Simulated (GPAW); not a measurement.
## Cost against accuracy in the optics of Cr2TeSe

How far do the settings move the optical read-outs of Cr2TeSe?

Method: DFT, PBE, plane-wave PAW (GPAW data sets), scalar-relativistic, RPA, optical limit, in GPAW 26.7.0.

**1. The structure**

The structure is hexagonal, space group P-6m2 (No. 187). Conventional cell: a = 3.961 Å, b = 3.961 Å, c = 6.338 Å, α = 90.00°, β = 90.00°, γ = 120.00°. Nearest to Te lie 6 Cr at 2.83 Å. Nearest to Se lie 6 Cr at 2.74 Å. Nearest to Cr lie 3 Se at 2.74 Å and 3 Te at 2.83 Å and 1 Cr at 3.01 Å. Farther neighbours and most contacts between anions are not listed.

**2. Ground state**

First the ground state: is it a metal or has it a gap?

This step: DFT, PBE, plane-wave PAW (GPAW data sets), scalar-relativistic, ground state (GPAW 26.7.0).

File gs.py:

```python
from ase import Atoms
from ase.dft.bandgap import bandgap
from gpaw import GPAW, PW, FermiDirac

atoms = Atoms(['Te', 'Se', 'Cr', 'Cr'],
              cell=[[3.96138968, 0.00000000, 0.00000000],
                    [-1.98069484, 3.43066409, 0.00000000],
                    [0.00000000, 0.00000000, 6.33777500]],
              scaled_positions=[[0.00000000, 0.00000000, 0.50000000],
                                [0.33333333, 0.66666667, 0.00000000],
                                [0.66666667, 0.33333333, 0.76225400],
                                [0.66666667, 0.33333333, 0.23774600]],
              pbc=[True, True, True])
atoms.set_initial_magnetic_moments([0.0, 0.0, 3.0, 3.0])
atoms.calc = GPAW(mode=PW(450), xc='PBE', kpts={'size': (7, 7, 4), 'gamma': True},
                  occupations=FermiDirac(0.05), maxiter=150, txt='gs.txt')
print('energy (eV)', atoms.get_potential_energy())
print('Fermi level (eV)', atoms.calc.get_fermi_level())
print('valence electrons', atoms.calc.get_number_of_electrons())
print('gap (eV)', bandgap(atoms.calc, output=None)[0])
print('direct gap (eV)', bandgap(atoms.calc, direct=True, output=None)[0])
print('moments', atoms.get_magnetic_moments().round(3).tolist())
atoms.calc.write('gs.gpw')
```

Command:

```bash
$ OMP_NUM_THREADS=1 python gs.py
```

Numbers of over 12 decimals in the logs are rounded to 6 here.

The log of the run:

```text
__  _  _
 | _ |_)|_||  |
 |__||  | ||/\| - 26.7.0

Versions:
  Python: 3.12.14
  ASE:    3.29.0
  Numpy:  2.5.5
  Scipy:  1.18.1
  Libxc:  7.0.0

Input parameters:
  mode=PW(ecut=450.000000),
  kpts=MonkhorstPack(size=(7, 7, 4), gamma=True),
  maxiter=150,
  occupations=Occupations(name='fermi-dirac', width=0.05, fixmagmom=False),
  xc=XC(name='PBE')

Diagonalizing LCAO Hamiltonian
Converting LCAO to pw mode

[...]
|         19 |        10.593 |     0.000 |        11.380 |     0.000 |
|        ... |               |           |               |           |
|         21 |        12.912 |     0.000 |        13.606 |     0.000 |

No gap
No difference between direct/indirect transitions

--- standard output ---
energy (eV) -26.203203
Fermi level (eV) 7.585155
valence electrons 24.0
gap (eV) 0.0
direct gap (eV) 0.0
moments [-0.105, -0.063, 3.44, 3.44]
[key lines of the parts left out:]
Converged in 13 steps
Free energy:     -26.210777
dipole moment: (-6.844100, -15.521243, -23.316002)  # |e|*Ang
```

Elapsed: 68 s, on 1 thread of Arm Neoverse V2, shared host; peak memory 0.24 GiB.

This step gave:

```
energy       : -26.20 eV
Fermi energy : 7.585 eV
electrons    : 24
site moments : -0.105, -0.063, 3.44, 3.44 μB
```

There are states at the Fermi level within the smearing, so the occupations stay smeared and the carriers get a Drude term.

**3. Bands for the response**

The response needs many more empty bands than the density does.

This step: DFT, PBE, plane-wave PAW (GPAW data sets), scalar-relativistic, bands at fixed density (GPAW 26.7.0).

File nscf.py:

```python
from ase.dft.bandgap import bandgap
from gpaw import GPAW, FermiDirac

calc = GPAW('gs.gpw').fixed_density(kpts={'size': (12, 12, 6), 'gamma': True}, nbands=59, convergence={'bands': 53},
                                    occupations=FermiDirac(0.05), txt='nscf.txt')
print('gap (eV)', bandgap(calc, output=None)[0])
print('direct gap (eV)', bandgap(calc, direct=True, output=None)[0])
print('top band over the Fermi level (eV)', min(calc.get_eigenvalues(kpt=k)[52] for k in range(len(calc.get_ibz_k_points()))) - calc.get_fermi_level())
calc.write('full.gpw', mode='all')
```

Command:

```bash
$ OMP_NUM_THREADS=1 python nscf.py
```

The log of the run:

```text
Diagonalizing LCAO Hamiltonian
Converting LCAO to pw mode
convergence criteria:
- Maximum integral of absolute [eigenst]ate change: 4e-08 eV^2 / valence electron
maximum number of iterations: 150

SCF iterations
|iter     |      energy | eigst |  dens |  magmom |
|iter:   1||             | +3.50 |       |  +7.8444|
|iter:   2||             | +2.32 |       |  +7.8444|
|iter:   3||             | +1.94 |       |  +7.8444|
[...]
|iter:  19||             | -6.16 |       |  +7.8444|
|iter:  20||             | -6.82 |       |  +7.8444|
|iter:  21||             | -7.41c|       |  +7.8444|
SCF steps: 21
  __  _  _
 | _ |_)|_||  |
 |__||  | ||/\| - 26.7.0

Versions:
  Python: 3.12.14
  ASE:    3.29.0
  Numpy:  2.5.5
  Scipy:  1.18.1
  Libxc:  7.0.0

Input parameters:
  mode=PW(ecut=450.000000),
  convergence={'bands': 53},
  gpts=array([20, 20, 32]),
  kpts=MonkhorstPack(size=(12, 12, 6), gamma=True),
  maxiter=150,
  nbands=59,
  occupations=Occupations(name='fermi-dirac', width=0.05, fixmagmom=False),
  parallel={},
  xc=XC(name='PBE')

--- standard output ---
gap (eV) 0.0
direct gap (eV) 0.0
top band over the Fermi level (eV) 21.573649
```

The job ended after 15 min (1 thread; peak memory 0.88 GiB).

**4. Dielectric function, RPA**

Local fields let the induced charge screen the field inside the cell, which as a rule lowers ε, most along directions where the density is uneven.

This step: DFT, PBE, plane-wave PAW (GPAW data sets), scalar-relativistic, RPA, optical limit (GPAW 26.7.0).

File df.py:

```python
from gpaw.response.df import DielectricFunction

df = DielectricFunction('full.gpw', frequencies={'type': 'nonlinear', 'domega0': 0.03, 'omega2': 8},
                        ecut=80,
                        eta=0.2,
                        nbands=53,
                        rate=0.03,
                        txt='df.txt')
for direction in ['x', 'z']:
    df.get_dielectric_function(xc='RPA', direction=direction, filename=f'df_{direction}.csv')
```

Command:

```bash
$ OMP_NUM_THREADS=1 python df.py
```

The log of the run:

```text
Using integrator: PointIntegrator
NonLinearFrequencyDescriptor(from 0.000 to 38.846 eV, 431 points)
Nonperiodic BCs:  [False False False]
Using integrator: PointIntegrator
NonLinearFrequencyDescriptor(from 0.000 to 38.846 eV, 431 points)
Nonperiodic BCs:  [False False False]
Using integrator: PointIntegrator

Calculating chi0 body with:
    Ground state adapter containing:
    Number of spins: 2
    Number of kpoints: 864
    Number of irreducible kpoints: 172
    Number of completely occupied states: 8
    Number of partially occupied states: 18

[...]
Integral kind: spectral function wings

Calculating drude chi0 with:
    Number of frequency points:431
    Plasma frequency decay rate: 0.03 eV

    Ground state adapter containing:
    Number of spins: 2
    Number of kpoints: 864
    Number of irreducible kpoints: 172
    Number of completely occupied states: 8
    Number of partially occupied states: 18

Symmetries of q_c:
    Direct symmetries (Uq -> q): 4
    Indirect symmetries (TUq -> q): 4
In total 8 allowed symmetries.

172 groups of equivalent kpoints. 80.092593% reduction.

Integral kind: intraband
Plasma frequency:
[[2.63+0.j 0.  +0.j 0.  +0.j]
 [0.  +0.j 2.63+0.j 0.  +0.j]
 [0.  +0.j 0.  +0.j 3.33+0.j]]
```

It took 2 min on 1 thread; peak memory 0.68 GiB.

Sum at mesh points, not converged in k. The Im ε by photon energy; read off at these points:

```csv
photon energy (eV),E ∥ x,E ∥ z
0.50,40.2,59.6
1.00,16.8,18.7
1.50,9.09,7.44
2.00,6.98,5.50
2.50,6.09,5.98
3.00,5.92,5.91
3.50,6.93,6.55
4.00,8.05,9.10
4.07,8.10,8.99
4.50,7.48,7.24
5.00,6.96,6.11
5.50,6.40,5.84
6.00,6.09,6.12
6.50,5.73,5.55
7.00,5.35,4.46
7.50,4.87,4.15
8.00,4.04,3.75
8.50,3.22,3.00
9.00,3.02,2.60
9.50,3.16,2.81
10.00,2.91,2.98
10.50,2.68,2.74
11.00,2.41,2.37
11.50,2.41,2.23
12.00,2.75,2.34
12.50,2.82,2.58
13.00,2.46,2.36
13.50,2.62,2.47
14.00,3.50,3.19
14.50,3.33,3.15
15.00,3.93,3.52
15.44,4.55,4.28
15.50,4.50,4.29
16.00,3.00,3.73
16.50,1.90,2.38
17.00,1.43,1.81
17.50,1.01,1.35
18.00,0.783,0.862
18.50,0.652,0.655
19.00,0.538,0.526
19.50,0.499,0.476
```

**5. A changed input**

In this try the input is made faulty on purpose, to show what that does.

File df.py:

```python
from gpaw.response.df import DielectricFunction

df = DielectricFunction('full.gpw', frequencies={'type': 'nonlinear', 'domega0': 0.03, 'omega2': 8},
                        ecut=80,
                        eta=0.005,
                        nbands=53,
                        rate=0.03,
                        txt='df.txt')
for direction in ['x']:
    df.get_dielectric_function(xc='RPA', direction=direction, filename=f'df_{direction}.csv')
```

Command:

```bash
$ OMP_NUM_THREADS=1 python df.py
```

The log of the run:

```text
Using integrator: PointIntegrator
NonLinearFrequencyDescriptor(from 0.000 to 38.846 eV, 431 points)
Nonperiodic BCs:  [False False False]
Using integrator: PointIntegrator
NonLinearFrequencyDescriptor(from 0.000 to 38.846 eV, 431 points)
Nonperiodic BCs:  [False False False]
Using integrator: PointIntegrator

Calculating chi0 body with:
    Ground state adapter containing:
    Number of spins: 2
    Number of kpoints: 864
    Number of irreducible kpoints: 172
    Number of completely occupied states: 8
    Number of partially occupied states: 18

    Linear response parametrization:
    q_c: [0.0, 0.0, 0.0]
    Number of frequency points: 431
    Planewave cutoff: 80.0
    Number of bands: 53
    Number of planewaves: 135
    Broadening (eta): 0.005

Integrating chi0 body.

Symmetries of q_c:
    Direct symmetries (Uq -> q): 4
    Indirect symmetries (TUq -> q): 4
In total 8 allowed symmetries.

172 groups of equivalent kpoints. 80.092593% reduction.

Integral kind: spectral function

Calculating chi0 optical extensions with:
    Ground state adapter containing:
    Number of spins: 2
    Number of kpoints: 864
    Number of irreducible kpoints: 172
    Number of completely occupied states: 8
    Number of partially occupied states: 18

    Linear response parametrization:
    Number of frequency points: 431
    Planewave cutoff: 80.0
    Number of bands: 53
    Number of planewaves: 135
    Broadening (eta): 0.005
Integrating chi0 head and wings.

Symmetries of q_c:
    Direct symmetries (Uq -> q): 4
    Indirect symmetries (TUq -> q): 4
In total 8 allowed symmetries.

172 groups of equivalent kpoints. 80.092593% reduction.

Integral kind: spectral function wings

Calculating drude chi0 with:
    Number of frequency points:431
    Plasma frequency decay rate: 0.03 eV

    Ground state adapter containing:
    Number of spins: 2
    Number of kpoints: 864
    Number of irreducible kpoints: 172
    Number of completely occupied states: 8
    Number of partially occupied states: 18

Symmetries of q_c:
    Direct symmetries (Uq -> q): 4
    Indirect symmetries (TUq -> q): 4
In total 8 allowed symmetries.

172 groups of equivalent kpoints. 80.092593% reduction.

Integral kind: intraband
Plasma frequency:
[[2.63+0.j 0.  +0.j 0.  +0.j]
 [0.  +0.j 2.63+0.j 0.  +0.j]
 [0.  +0.j 0.  +0.j 3.33+0.j]]
```

Wall time 2 min (1 thread); peak memory 0.68 GiB.

The run finished. A setting was moved off its sound value on purpose, so it serves as a test and not as the result.

The fault put into the input: a broadening far under the mesh's level spacing.

The cure is to go back to the base run's input.

The Im ε has structure finer than the step of the table below, so its rows give means over 0.5 eV, whole bins alone (the curve runs from 0.305 to 19.9 eV). Peaks (eV: height): sound run 4.07: 8.10, 15.44: 4.55; this run 0.37: 233, 0.49: 84.9.

The runs together. Table of Im ε by photon energy; means over each step:

```csv
photon energy (eV),sound run,this run
1.0,17.4,18.3
1.5,9.35,8.05
2.0,7.00,6.65
2.5,6.12,5.69
3.0,5.96,5.64
3.5,6.87,7.08
4.0,7.93,8.82
4.5,7.53,7.95
5.0,6.95,7.22
5.5,6.43,6.50
6.0,6.11,6.26
6.5,5.72,5.92
7.0,5.31,5.53
7.5,4.84,5.07
8.0,4.04,4.06
8.5,3.23,2.97
9.0,3.05,2.88
9.5,3.16,3.30
10.0,2.93,2.88
10.5,2.67,2.68
11.0,2.43,2.27
11.5,2.44,2.30
12.0,2.73,2.81
12.5,2.81,2.99
13.0,2.49,2.29
13.5,2.67,2.45
14.0,3.43,3.89
14.5,3.40,3.28
15.0,3.93,4.15
15.5,4.38,5.38
16.0,3.04,3.04
16.5,1.93,1.74
17.0,1.43,1.34
17.5,1.02,0.879
18.0,0.784,0.668
18.5,0.653,0.579
19.0,0.544,0.458
19.5,0.499,0.444
```

**6. Fewer bands**

Transitions reach only as high as the empty bands summed, and the bands left out also lower the static response.

df.py, as its differences from that of step 5:

```diff
@@ -4,4 +4,4 @@
                         ecut=80,
-                        eta=0.005,
-                        nbands=53,
+                        eta=0.2,
+                        nbands=25,
                         rate=0.03,
```

Command:

```bash
$ OMP_NUM_THREADS=1 python df.py
```

The log of the run:

```text
Using integrator: PointIntegrator
NonLinearFrequencyDescriptor(from 0.000 to 24.346 eV, 360 points)
Nonperiodic BCs:  [False False False]
Using integrator: PointIntegrator
NonLinearFrequencyDescriptor(from 0.000 to 24.346 eV, 360 points)
Nonperiodic BCs:  [False False False]
Using integrator: PointIntegrator

Calculating chi0 body with:
    Ground state adapter containing:
    Number of spins: 2
    Number of kpoints: 864
    Number of irreducible kpoints: 172
    Number of completely occupied states: 8
    Number of partially occupied states: 18

[...]
Integral kind: spectral function wings

Calculating drude chi0 with:
    Number of frequency points:360
    Plasma frequency decay rate: 0.03 eV

    Ground state adapter containing:
    Number of spins: 2
    Number of kpoints: 864
    Number of irreducible kpoints: 172
    Number of completely occupied states: 8
    Number of partially occupied states: 18

Symmetries of q_c:
    Direct symmetries (Uq -> q): 4
    Indirect symmetries (TUq -> q): 4
In total 8 allowed symmetries.

172 groups of equivalent kpoints. 80.092593% reduction.

Integral kind: intraband
Plasma frequency:
[[2.63+0.j 0.  +0.j 0.  +0.j]
 [0.  +0.j 2.63+0.j 0.  +0.j]
 [0.  +0.j 0.  +0.j 3.33+0.j]]
```

Run time: 63 s. Hardware: 1 thread; peak memory 0.64 GiB.

The runs together. Im ε against photon energy; read off at these points:

| photon energy (eV) | base run | fewer bands |
| --- | --- | --- |
| 0.50 | 40.2 | 40.2 |
| 1.00 | 16.8 | 16.8 |
| 1.50 | 9.09 | 9.08 |
| 2.00 | 6.98 | 6.96 |
| 2.50 | 6.09 | 6.09 |
| 3.00 | 5.92 | 5.94 |
| 3.50 | 6.93 | 6.96 |
| 4.00 | 8.05 | 8.11 |
| 4.07 | 8.10 | 8.15 |
| 4.50 | 7.48 | 7.59 |
| 5.00 | 6.96 | 7.10 |
| 5.50 | 6.40 | 6.55 |
| 6.00 | 6.09 | 6.26 |
| 6.50 | 5.73 | 5.94 |
| 7.00 | 5.35 | 5.58 |
| 7.50 | 4.87 | 5.10 |
| 8.00 | 4.04 | 4.26 |
| 8.50 | 3.22 | 3.34 |
| 9.00 | 3.02 | 3.01 |
| 9.50 | 3.16 | 3.02 |
| 10.00 | 2.91 | 2.60 |
| 10.50 | 2.68 | 2.22 |
| 11.00 | 2.41 | - |
| 11.50 | 2.41 | - |
| 12.00 | 2.75 | - |
| 12.50 | 2.82 | - |
| 13.00 | 2.46 | - |
| 13.50 | 2.62 | - |
| 14.00 | 3.50 | - |
| 14.50 | 3.33 | - |
| 15.00 | 3.93 | - |
| 15.44 | 4.55 | - |
| 15.50 | 4.50 | - |
| 16.00 | 3.00 | - |
| 16.50 | 1.90 | - |
| 17.00 | 1.43 | - |
| 17.50 | 1.01 | - |
| 18.00 | 0.783 | - |
| 18.50 | 0.652 | - |
| 19.00 | 0.538 | - |
| 19.50 | 0.499 | - |

**7. What came out**

The carriers' damping of 0.03 eV is typed, not computed; it shapes the response at the lowest energies. Spin-orbit coupling is left out although heavy atoms are present. The magnetic state comes from one start and need not be the lowest. In this version of GPAW the matrix elements of the optical limit are incomplete, which can lower ε − 1 by up to a tenth where first-row anions or d states rule, and shift it by more in d metals. GPAW's carrier term has the form −ωp²/(ω + i·rate)², which damps like twice the rate and fails at low energy, so the curves leave the lowest energies out. In the base run the sum runs over mesh points 0.17 Å⁻¹ apart with no interpolation, so peaks are partly noise of the mesh, and the Drude plasma energy, a sum over the Fermi surface, isn't converged.

[Machine, clock and banner lines and Python warnings are left out of the logs.]

[Logs are printed without paths, hosts, clocks, repeated set-up lines and the standing remarks that a program may print on its own settings, such as how far it seeks lower states.]

[Hosts, paths, dates, database ids (printed as entryN), source tags and the programs' standing remarks are cut or masked in the printed files.]
